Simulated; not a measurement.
# ZrMnF6: parallel and opposed starts, part 2 of 2

Does ZrMnF6 prefer parallel or opposed moments?

Plane-wave spin-polarised DFT; first run at LDA with U = 4 eV on Mn d; each input names its own settings.

So far, largest site moment (μB): step 2 (run 1 (ferro +)) 4.22; step 3 (run 2 (antiferro q=(0,1/2,1/2) +−)) 4.21; step 4 (order 3, typed as antiferro q=(0,0,1/2) +−) 4.21.

**5. Run 4 (antiferro q=(0,1/2,1/2) +−)**

Level of this step: LDA with U = 4 eV on Mn d; plane-wave spin-polarised DFT, collinear, default PAW files, self-consistent single point.

The same order again, its shells started from the orbital state of the lowest run.

Contents of input.yaml:

```yaml
crystal:
  lattice:
    - [0.0, 4.11419773, 4.11419773]
    - [8.22839546, 0.0, 8.22839546]
    - [8.22839546, 4.11419773, 4.11419773]
  atoms:
    - { symbol: Zr, position: [0.5, 0.0, 0.5] }
    - { symbol: Zr, position: [0.5, 0.5, 0.5] }
    - { symbol: Mn, position: [0.0, 0.0, 0.0], spin: 4.5 }
    - { symbol: Mn, position: [0.0, 0.5, 0.0], spin: -4.5 }
    - { symbol: F, position: [0.74499932, 0.0, 0.25500068] }
    - { symbol: F, position: [0.74499932, 0.5, 0.25500068] }
    - { symbol: F, position: [0.25500068, 0.0, 0.74499932] }
    - { symbol: F, position: [0.25500068, 0.5, 0.74499932] }
    - { symbol: F, position: [0.25500068, 0.24499932, 0.25500068] }
    - { symbol: F, position: [0.25500068, 0.74499932, 0.25500068] }
    - { symbol: F, position: [0.74499932, 0.75500068, 0.74499932] }
    - { symbol: F, position: [0.74499932, 0.25500068, 0.74499932] }
    - { symbol: F, position: [0.25500068, 0.75500068, 0.74499932] }
    - { symbol: F, position: [0.25500068, 0.25500068, 0.74499932] }
    - { symbol: F, position: [0.74499932, 0.24499932, 0.25500068] }
    - { symbol: F, position: [0.74499932, 0.74499932, 0.25500068] }
magnetization:
  spin_polarized: true
kpoints:
  mp_grid: { grid: [6, 3, 6] }
hamiltonian:
  xc: lda
  hubbard:
    occupation_matrices:
      a1_more:
        matrix:
          - [0.9932, 0.0, 0.0, 0.0, 0.0]
          - [0.0, 0.9977, 0.0, 0.0, 0.0]
          - [0.0, 0.0, 0.9977, 0.0, 0.0]
          - [0.0, 0.0, 0.0, 0.9932, 0.0]
          - [0.0, 0.0, 0.0, 0.0, 0.9977]
      a1_less:
        matrix:
          - [0.0762, 0.0, 0.0, 0.0, 0.0]
          - [0.0, 0.0237, 0.0, 0.0, 0.0]
          - [0.0, 0.0, 0.0237, 0.0, 0.0]
          - [0.0, 0.0, 0.0, 0.0762, 0.0]
          - [0.0, 0.0, 0.0, 0.0, 0.0237]
    sites:
      - { site: 2, l: d, u_eff: 4.0, starting_ns: [{ spin: up, occupation_matrix: a1_more }, { spin: down, occupation_matrix: a1_less }] }
      - { site: 3, l: d, u_eff: 4.0, starting_ns: [{ spin: up, occupation_matrix: a1_less }, { spin: down, occupation_matrix: a1_more }] }
    projectors: ortho-atomic
scf:
  occupations: { method: fermi_dirac, width: 0.1 }
  lower_state_search: "off"
checkpoint:
  write: ground.run
  compress: false
  write_wavefunctions: false
  write_every: 100000
```

The run is started by

```
> dft run input.yaml --threads 4 --pin off --max-ram 8192MiB --backend cpu --events-out ev --progress --plain --runs-dir out
```

Numbers of over 12 decimals in the logs are rounded to 6 here.

Log:

```text
[...]
Crystal: 16 atoms, lattice volume = 278.558 Å³
Basis set: ecut = 420 eV, 5495 PW (Γ), FFT grids on a1, a2−a3, −a1+a3
Bands: 90, of which v1, the nominal top of the filled ones, is band 69 counted from 1 (68 counted from 0)
Symmetry: 16 space group operations
[...]
k-points: 20 of 108
[...]
Starting moments: Σ|m| = 9 μB on 2 of 16 sites
[...]
Free energy (F): -25377.615662 eV
[...]
Internal energy: -25377.615662 eV  (E = F + TS)
E sigma→0 (E₀):  -25377.615662 eV
Fermi energy:    3.822985 eV
[...]
--- Specified on-site occupations, and those of the state reported ---
  electrons in the specified blocks: 10.4060 specified, 10.4056 found
[...]
Occupation matrices written to <dir>
[key lines of the parts left out:]
SCF converged after 14 iterations
Magnetization: 0.0000 μB (69.0000 up, 69.0000 down)
```

Wall time 20 s (4 threads of Intel Xeon Platinum 8259CL at 2.50GHz (Skylake/Cascade Lake), shared host); peak memory 1.5 GiB.

The run ends antiferromagnetic, with moments up to 4.21 μB, 0.0621 meV an atom below the first run in free energy.

It ends on the same state as the earlier run of this order.

**6. Start 5: ferro +**

The same order again, its shells started from the orbital state of the lowest run.

Contents of input.yaml:

```yaml
crystal:
  lattice:
    - [0.0, 4.11419773, 4.11419773]
    - [4.11419773, 0.0, 4.11419773]
    - [4.11419773, 4.11419773, 0.0]
  atoms:
    - { symbol: Zr, position: [0.5, 0.5, 0.5] }
    - { symbol: Mn, position: [0.0, 0.0, 0.0], spin: 4.5 }
    - { symbol: F, position: [0.74499932, 0.25500068, 0.25500068] }
    - { symbol: F, position: [0.25500068, 0.74499932, 0.74499932] }
    - { symbol: F, position: [0.25500068, 0.74499932, 0.25500068] }
    - { symbol: F, position: [0.74499932, 0.25500068, 0.74499932] }
    - { symbol: F, position: [0.25500068, 0.25500068, 0.74499932] }
    - { symbol: F, position: [0.74499932, 0.74499932, 0.25500068] }
magnetization:
  spin_polarized: true
kpoints:
  mp_grid: { grid: [6, 6, 6] }
hamiltonian:
  xc: lda
  hubbard:
    occupation_matrices:
      a1_more:
        matrix:
          - [0.9932, 0.0, 0.0, 0.0, 0.0]
          - [0.0, 0.9977, 0.0, 0.0, 0.0]
          - [0.0, 0.0, 0.9977, 0.0, 0.0]
          - [0.0, 0.0, 0.0, 0.9932, 0.0]
          - [0.0, 0.0, 0.0, 0.0, 0.9977]
      a1_less:
        matrix:
          - [0.0762, 0.0, 0.0, 0.0, 0.0]
          - [0.0, 0.0237, 0.0, 0.0, 0.0]
          - [0.0, 0.0, 0.0237, 0.0, 0.0]
          - [0.0, 0.0, 0.0, 0.0762, 0.0]
          - [0.0, 0.0, 0.0, 0.0, 0.0237]
    sites:
      - { site: 1, l: d, u_eff: 4.0, starting_ns: [{ spin: up, occupation_matrix: a1_more }, { spin: down, occupation_matrix: a1_less }] }
    projectors: ortho-atomic
scf:
  occupations: { method: fermi_dirac, width: 0.1 }
  lower_state_search: "off"
checkpoint:
  write: ground.run
  compress: false
  write_wavefunctions: false
  write_every: 100000
```

Log:

```text
[...]
Crystal: 8 atoms, lattice volume = 139.279 Å³
Basis set: ecut = 420 eV, 2733 PW (Γ)
Bands: 45, of which v1, the nominal top of the filled ones, is band 35 counted from 1 (34 counted from 0)
Symmetry: 48 space group operations
[...]
k-points: 16 of 216
[...]
Starting moments: Σ|m| = 4.5 μB on 1 of 8 sites
[...]
Free energy (F): -12688.807334 eV
[...]
Internal energy: -12688.807334 eV  (E = F + TS)
E sigma→0 (E₀):  -12688.807334 eV
Fermi energy:    3.816287 eV
[...]
--- Specified on-site occupations, and those of the state reported ---
  electrons in the specified blocks: 5.2030 specified, 5.2028 found
[...]
Occupation matrices written to <dir>
[key lines of the parts left out:]
SCF converged after 12 iterations
Magnetization: 5.0000 μB (37.0000 up, 32.0000 down)
```

The job ended after 5.6 s (4 threads; peak memory 0.67 GiB).

The run ends ferromagnetic, with moments up to 4.22 μB.

It ends on the same state as the earlier run of this order.

**7. Energies of the orders**

Lowest of the starts tried; no proof of the ground state. Ranking, by row:

| typed order | final state | order kept | energy over the lowest (meV an atom) | energy (meV a magnetic atom) | largest moment (μB) | net moment (μB a cell) | atoms |
| --- | --- | --- | --- | --- | --- | --- | --- |
| antiferro q=(0,0,1/2) +- | antiferromagnetic | yes | 0 | 0 | 4.214 | 0 | 16 |
| antiferro q=(0,1/2,1/2) +- | antiferromagnetic | yes | 0.1 | 0.802 | 4.215 | 0 | 16 |
| ferro + | ferromagnetic | yes | 0.162 | 1.299 | 4.215 | 5 | 8 |

**8. Against a Heisenberg model**

Couplings from a run on the lowest state (constrained moments), the nearest shells, then any above a tenth of the largest J:

```
 pair  distance (Å)  mean J (meV)  range within the shell (meV)
Mn–Mn          5.82       -0.0318                             0
Mn–Mn          8.23       -0.0795                             0
```

With E = −Σ J e·e over ordered pairs, summed pair by pair out to 10.08 Å, the orders cost (meV a magnetic atom):

```
               typed order  self-consistent  from the couplings
  antiferro q=(0,0,1/2) +-              0.0                 0.0
antiferro q=(0,1/2,1/2) +-              0.8                 0.8
                   ferro +              1.3                 1.3
```

**9. Outcome**

| Item | Value |
| --- | --- |
| lowest state found | antiferromagnetic (typed antiferro q=(0,0,1/2) +−) |
| largest site moment in that state | 4.21 μB |
| net moment a cell in that state | 0 μB |
| next state | antiferromagnetic, 0.802 meV a magnetic atom higher |

**Reading.** Of the runs that finished, the antiferromagnetic state from the start «antiferro q=(0,0,1/2) +−» lies lowest, with moments up to 4.21 μB, 0.80 meV a magnetic atom below the next, another antiferromagnetic state. The two lowest states lie so close that the mesh, the functional or spin–orbit coupling could swap them. The moments on Mn change by no more than 1 % between the orders, so they keep their size. The couplings rank the orders as the self-consistent runs do; the largest miss is 0.0427 meV, on an order at 1.30 meV.

**Limits.** Only 3 distinct end states were reached, which is no proof of the ground state: further patterns and wavevectors are not in the ranking. The cell is a computed entry of a database, at its computed volume; whether it is the phase that this substance takes at low temperature was not checked, so the results belong to this structure alone. The program's own search for lower states was off in the run that this rests on.

[Logs and program files are shortened in this print: banners, set-up blocks, solver, clock and traceback lines can be left out without a mark of their own.]

[Logs are printed without paths, hosts, clocks, repeated set-up lines and the standing remarks that a program may print on its own settings, such as how far it seeks lower states.]

[Hosts, paths, dates, database ids (printed as entryN), source tags and the programs' standing remarks are cut or masked in the printed files.]

[Where a cell is said to come from a database of computed structures, the database is the Materials Project.]
